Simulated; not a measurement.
# CsPbF3 (Pm-3m): a soft mode frozen in, part 2 of 3

Which phase does CsPbF3 (Pm-3m) fall into along its unstable mode, and how much energy does it gain?

DFT PBEsol, scalar-relativistic, plane waves, PAW; PAW set soft_1.

So far, highest frequency on the path or at a solved wavevector (cm⁻¹): step 2 (phonons on a q mesh) 423. Also lowest frequency on the path (cm⁻¹): step 2 -68.3.

## (6) Relaxing from the distorted cell

Starting from the lowest point found, all atoms and the cell are let go, so that strain and other modes of the same symmetry can join in.

File input.yaml:

```yaml
crystal:
  lattice:
    - [4.8142946559, 4.8142946559, 0.0]
    - [4.8142946559, 0.0, 4.8142946559]
    - [4.8142946559, 0.0, -4.8142946559]
  atoms:
    - { symbol: Cs, position: [0.5, 0.25, 0.75] }
    - { symbol: Cs, position: [0.5, 0.75, 0.25] }
    - { symbol: Pb, position: [0.0, 0.0, 0.0] }
    - { symbol: Pb, position: [0.0, 0.5, 0.5] }
    - { symbol: F, position: [0.0, 0.216952786, 0.283047214] }
    - { symbol: F, position: [0.0, 0.783047214, 0.716952786] }
    - { symbol: F, position: [0.5, 0.783047214, 0.716952786] }
    - { symbol: F, position: [0.5, 0.216952786, 0.283047214] }
    - { symbol: F, position: [-0.066094428, 0.316094428, 0.816094428] }
    - { symbol: F, position: [0.066094428, 0.683905572, 0.183905572] }
kpoints:
  mp_grid: { grid: [6, 6, 6] }
hamiltonian:
  xc: pbesol
  pseudopotentials: { kind: paw, paw: { folder: soft_1 }, xc_functional: pbe }
scf:
  occupations: { method: fixed }
output:
  forces: true
  stress: true
  eigenvalues: true
relax:
  adjacent_minimum: "off"
  f_tol: 0.002
  max_steps: 120
  cell: { stress_tol: 0.03 }
```

Run with:

```console
dft run input.yaml --threads 4 --pin off --max-ram 10240MiB --backend cpu --events-out ev --progress --plain --runs-dir out
```

Numbers of over 12 decimals in the logs are rounded to 6 here.

Output:

```text
[...]
Crystal: 10 atoms, lattice volume = 223.166 Å³
Basis set: ecut = 420 eV, 4285 PW (Γ), exchange–correlation on 96×96×96 points (8 copies of the dense FFT grid, shifted against one another)
Bands: 54, of which v1, the nominal top of the filled ones, is band 44 counted from 1 (43 counted from 0)
Symmetry: 8 space group operations
[...]
k-points: 46 of 216
[...]
SCF iter   1: F=—  HF=-39504.592102 eV  |F-HF|=—  |Δ(HF+E_count)|=         —  Δρ=1.25e-1  dr2=2.92e1  ethr=3.10e-3  ⟨swp⟩=5.3  Hψ=9588  notcnv=0  defer=304
[...]
SCF iter  10: F=-39496.969281 eV  HF=-39496.969281 eV  |F-HF|=1.69e-8  |Δ(HF+E_count)|=   4.32e-7  Δρ=1.44e-6  dr2=7.44e-9  ethr=1.14e-10  ⟨swp⟩=15.2  Hψ=14231  notcnv=0
SCF 1 converged in 10 iterations: F = -39496.969281 eV  dr2 = 7.44e-9
[...]
relax step   1: F+E_penalty+E_count = -39496.96928091 eV  Δ(F+E_penalty+E_count) = +0.000e0 eV  max|allowed force component| = 5.485e-2 eV/Å  Δτ_max = 0.0000 Å  P = -0.614 GPa  Ω = 223.166 Å³  (10 SCF iters, dr2 threshold 1.00e-7 eV, accepted)
Crystal: 10 atoms, lattice volume = 218.285 Å³
Basis set: ecut = 420 eV, 4283 PW (Γ), exchange–correlation on 96×96×96 points (8 copies of the dense FFT grid, shifted against one another)
[...]
iter 1 solved again at ethr=3.80e-5 eV; its pass at ethr=3.10e-3 eV (dr2=3.35e-2 eV) is discarded
[...]
SCF iter   7: F=-39496.988110 eV  HF=-39496.988110 eV  |F-HF|=5.19e-8  |Δ(HF+E_count)|=   5.83e-7  Δρ=1.73e-5  dr2=4.52e-7  ethr=1.14e-9  ⟨swp⟩=4.4  Hψ=10126  notcnv=0
SCF 2 converged in 7 iterations: F = -39496.988110 eV  dr2 = 4.52e-7
[...]
relax step   2: F+E_penalty+E_count = -39496.98811002 eV  Δ(F+E_penalty+E_count) = -1.883e-2 eV  max|allowed force component| = 4.335e-2 eV/Å  Δτ_max = 0.0539 Å  P = +0.362 GPa  Ω = 218.285 Å³  energy of the carried Pulay correction = +6.275e-3 eV  (7 SCF iters, dr2 threshold 1.00e-6 eV, accepted)
Crystal: 10 atoms, lattice volume = 218.965 Å³
[...]
SCF iter   6: F=-39496.990457 eV  HF=-39496.990457 eV  |F-HF|=1.77e-8  |Δ(HF+E_count)|=   9.17e-7  Δρ=8.38e-6  dr2=1.22e-7  ethr=5.26e-10  ⟨swp⟩=13.4  Hψ=13880  notcnv=0
SCF 3 converged in 6 iterations: F = -39496.990457 eV  dr2 = 1.22e-7
relax step   3: F+E_penalty+E_count = -39496.99045652 eV  Δ(F+E_penalty+E_count) = -2.346e-3 eV  max|allowed force component| = 2.478e-2 eV/Å  Δτ_max = 0.0328 Å  P = +0.152 GPa  Ω = 218.965 Å³  energy of the carried Pulay correction = +5.392e-3 eV  (6 SCF iters, dr2 threshold 4.63e-7 eV, accepted)
[...]
relax step   4: F+E_penalty+E_count = -39496.99111052 eV  Δ(F+E_penalty+E_count) = -6.540e-4 eV  max|allowed force component| = 1.263e-2 eV/Å  Δτ_max = 0.0181 Å  P = -0.024 GPa  Ω = 219.717 Å³  energy of the carried Pulay correction = +4.419e-3 eV  (7 SCF iters, dr2 threshold 8.11e-8 eV, accepted)
[...]
relax step   5: F+E_penalty+E_count = -39496.99223037 eV  Δ(F+E_penalty+E_count) = -1.120e-3 eV  max|allowed force component| = 7.519e-4 eV/Å  Δτ_max = 0.0222 Å  P = +0.010 GPa  Ω = 219.319 Å³  energy of the carried Pulay correction = +4.934e-3 eV  (7 SCF iters, dr2 threshold 9.97e-9 eV, accepted)
[...]
relax step   6: F+E_penalty+E_count = -39496.98799228 eV  Δ(F+E_penalty+E_count) = +4.238e-3 eV  max|allowed force component| = 7.918e-4 eV/Å  Δτ_max = 0.0000 Å  P = -0.032 GPa  Ω = 219.319 Å³  stress off target by 5.08e-2 GPa  SCF on the basis re-selected at this cell (its energy is not comparable with the rows above)  (6 SCF iters)
[...]
relax step   7: F+E_penalty+E_count = -39496.98831096 eV  Δ(F+E_penalty+E_count) = -3.187e-4 eV  max|allowed force component| = 4.129e-4 eV/Å  Δτ_max = 0.0025 Å  P = -0.001 GPa  Ω = 219.128 Å³  energy of the carried Pulay correction = +2.466e-4 eV  (6 SCF iters, dr2 threshold 6.46e-9 eV, accepted)
[...]
SCF iter   4: F=-39496.988076 eV  HF=-39496.988076 eV  |F-HF|=2.91e-11  |Δ(HF+E_count)|=   2.02e-9  Δρ=1.17e-7  dr2=2.65e-11  ethr=1.00e-12  ⟨swp⟩=13.8  Hψ=16345  notcnv=0
SCF 8 converged in 4 iterations: F = -39496.988076 eV  dr2 = 2.65e-11
relax step   8: F+E_penalty+E_count = -39496.98807615 eV  Δ(F+E_penalty+E_count) = +2.348e-4 eV  max|allowed force component| = 4.115e-4 eV/Å  Δτ_max = 0.0000 Å  P = -0.002 GPa  Ω = 219.128 Å³  stress off target by 1.03e-2 GPa  SCF on the basis re-selected at this cell (its energy is not comparable with the rows above)  (4 SCF iters)
[...]
SCF converged after 4 iterations
Free energy (F): -39496.988076 eV
[...]
Internal energy: -39496.988076 eV  (E = F + TS)
E sigma→0 (E₀):  -39496.988076 eV
Fermi energy:    5.380631 eV
[...]
--- Forces (eV/Å), atoms counted from 1 ---
  atom   1  Cs     0.00035857    -0.00035857     0.00000000
  atom   2  Cs    -0.00035857     0.00035857     0.00000000
  atom   3  Pb    -0.00000000     0.00000000     0.00000000
  atom   4  Pb    -0.00000000     0.00000000     0.00000000
  atom   5  F      0.00000000     0.00000000     0.00011555
  atom   6  F      0.00000000     0.00000000    -0.00011555
  atom   7  F      0.00000000     0.00000000    -0.00011555
  atom   8  F      0.00000000     0.00000000     0.00011555
  atom   9  F      0.00041149    -0.00041149     0.00000000
  atom  10  F     -0.00041149     0.00041149     0.00000000
  max |Σ_I F_I| component: 1.63e-19 eV/Å
--- Stress (GPa, compression-positive) ---
       -0.000986      -0.009325       0.000000
       -0.009325      -0.000986       0.000000
        0.000000       0.000000      -0.004039
  P = ⅓ Tr σ = -0.0020 GPa (-0.020 kbar)
--- Band table (eV; the first three rows and the last of 46) ---
  k-point 0: bands = [... 40 lower, 2.2246, 2.2289, 2.3945, 5.3806, 8.2124, 8.3951, 8.4400, 10.3022, ... 6 higher]
  k-point 1: bands = [... 40 lower, 2.2144, 2.2390, 2.4969, 5.0640, 8.4340, 8.6109, 8.8015, 10.3020, ... 6 higher]
  k-point 2: bands = [... 40 lower, 2.1806, 2.2534, 2.7862, 4.3379, 9.0138, 9.1442, 9.5536, 10.2614, ... 6 higher]
  k-point 45: bands = [... 40 lower, 2.2013, 2.2920, 3.7070, 4.1707, 8.8014, 9.0907, 9.7006, 10.5261, ... 6 higher]
--- Relaxed structure (6 steps of the walk, 6 accepted, 2 SCFs on fresh bases) ---
  F+E_penalty+E_count = -39496.98807615 eV   max|allowed force component| = 4.115e-4 eV/Å   (the final SCF, on the basis selected at the relaxed cell)
  cell:  # Å, volume = 219.1280 Å³
    - [4.768112, 4.768112, 0.0]
    - [4.796465, -0.028353, 4.762561]
    - [4.796465, -0.028353, -4.762561]
  atoms:
    - { symbol: Cs, position: [0.507893, 0.242107, 0.742107] }
    - { symbol: Cs, position: [0.492107, 0.757893, 0.257893] }
    - { symbol: Pb, position: [0, -1.1710648599406698e-19, 0] }
    - { symbol: Pb, position: [-8.673617379884035e-19, 0.5, 0.5] }
    - { symbol: F, position: [-4.336808689942018e-19, 0.210097, 0.289903] }
    - { symbol: F, position: [0.0, 0.789903, 0.710097] }
    - { symbol: F, position: [0.5, 0.789903, 0.710097] }
    - { symbol: F, position: [0.5, 0.210097, 0.289903] }
    - { symbol: F, position: [-0.070902, 0.320902, 0.820902] }
    - { symbol: F, position: [0.070902, 0.679098, 0.179098] }
```

It took 71 s on 4 threads of Arm Neoverse V2, shared host; peak memory 0.9 GiB; 4.7 min of CPU time.

The steps of the relaxation:

```tsv
step	energy less that of the first step (eV)	largest force component (eV/Å)	pressure (GPa)	volume (Å³)
1	0.0000	0.0549	-0.61	223.17
2	-0.0188	0.0433	0.36	218.29
3	-0.0212	0.0248	0.15	218.97
4	-0.0218	0.0126	-0.02	219.72
5	-0.0229	0.0008	0.01	219.32
6*	-0.0187	0.0008	-0.03	219.32
7	-0.0190	0.0004	0.00	219.13
8*	-0.0188	0.0004	0.00	219.13
```

Relaxation steps marked * repeat the geometry before them on a plane-wave basis chosen anew for their cell, so energy and pressure can jump there.

Forces are held to the 8 operations that the run works with; a distortion that breaks them can't arise in this run.

```tsv
conventional cell, symmetrised	before	after	change
a (Å)	6.808	6.743	-1.0 %
b (Å)	9.629	9.525	-1.1 %
c (Å)	6.808	6.823	+0.2 %
volume (Å³/atom)	22.32	21.91	-1.8 %
```

The atoms that moved most (Å, as changes of fractional coordinates times the final cell):

```tsv
atom	dx	dy	dz	length
F7	0.000	0.000	0.065	0.065
F6	0.000	0.000	0.065	0.065
F8	0.000	0.000	-0.065	0.065
F5	0.000	0.000	-0.065	0.065
Cs2	0.038	-0.038	0.000	0.054
Cs1	-0.038	0.038	0.000	0.054
F10	-0.023	0.023	0.000	0.033
F9	0.023	-0.023	0.000	0.033
```

Numbers from this step:

- pressure: -0.002003 GPa
- gap on the k-mesh: 2.832 eV
- volume per atom: 21.91 Å³

The distorted start has space group Imma; the relaxation ends in Imma.

## (7) The new phase in its own primitive cell

The relaxed structure is symmetrised, reduced to its primitive cell and relaxed tightly, as its phonons need.

input.yaml, the sections that differ from step 6:

```yaml
crystal:
  lattice:
    - [-3.37156432, 4.7625609379, 3.4116615265]
    - [3.37156432, -4.7625609379, 3.4116615265]
    - [3.37156432, 4.7625609379, -3.4116615265]
  atoms:
    - { symbol: Cs, position: [0.242107287, 0.492107287, 0.75] }
    - { symbol: Cs, position: [0.757892713, 0.507892713, 0.25] }
    - { symbol: Pb, position: [0.0, 0.0, 0.0] }
    - { symbol: Pb, position: [0.5, 0.0, 0.5] }
    - { symbol: F, position: [0.2100967646, 0.5, 0.2100967646] }
    - { symbol: F, position: [0.7899032354, 0.5, 0.7899032354] }
    - { symbol: F, position: [0.7899032354, 0.0, 0.2899032354] }
    - { symbol: F, position: [0.2100967646, 0.0, 0.7100967646] }
    - { symbol: F, position: [0.3209015407, 0.0709015407, 0.25] }
    - { symbol: F, position: [0.6790984593, 0.9290984593, 0.75] }
relax:
  adjacent_minimum: "off"
  f_tol: 0.001
  max_steps: 60
  cell: { stress_tol: 0.01 }
# kpoints, hamiltonian, scf, output: as in step 6
```

Output:

```text
[...]
Crystal: 10 atoms, lattice volume = 219.128 Å³
Basis set: ecut = 420 eV, 4291 PW (Γ), exchange–correlation on 96×96×96 points (8 copies of the dense FFT grid, shifted against one another)
Bands: 54, of which v1, the nominal top of the filled ones, is band 44 counted from 1 (43 counted from 0)
Symmetry: 8 space group operations
[...]
k-points: 46 of 216
[...]
- { symbol: Pb, position: [0, 0, 0] }
    - { symbol: Pb, position: [0.5, 0, 0.5] }
    - { symbol: F, position: [0.210098, 0.5, 0.210098] }
    - { symbol: F, position: [0.789902, 0.500000, 0.789902] }
    - { symbol: F, position: [0.789902, 0.0, 0.289902] }
    - { symbol: F, position: [0.210098, 5.551115123125783e-17, 0.710098] }
    - { symbol: F, position: [0.320993, 0.070993, 0.25] }
    - { symbol: F, position: [0.679007, 0.929007, 0.75] }
[key lines of the parts left out:]
SCF converged after 5 iterations
Free energy (F): -39496.988087 eV
Fermi energy:    5.381592 eV
P = ⅓ Tr σ = 0.0000 GPa (0.000 kbar)
```

Wall time 28 s (4 threads); peak memory 0.87 GiB; 1.8 min of CPU time.

Little changed from the start: no atom moved by 0.005 Å and no cell edge by 0.1 %.

Numbers from this step:

| Item | Value |
| --- | --- |
| pressure | 3.32e-5 GPa |
| gap on the k-mesh | 2.830 eV |
| direct gap on mesh | 2.830 eV |

The largest force component left is 0.23 meV/Å and the pressure is 0.000 GPa, within the tolerances set. The cell now holds 21.91 Å³/atom.

[end of part 2 of 3]

[Logs are printed without paths, hosts, clocks, repeated set-up lines and the standing remarks that a program may print on its own settings, such as how far it seeks lower states.]

[Hosts, paths, dates, database ids (printed as entryN), source tags and the programs' standing remarks are cut or masked in the printed files.]
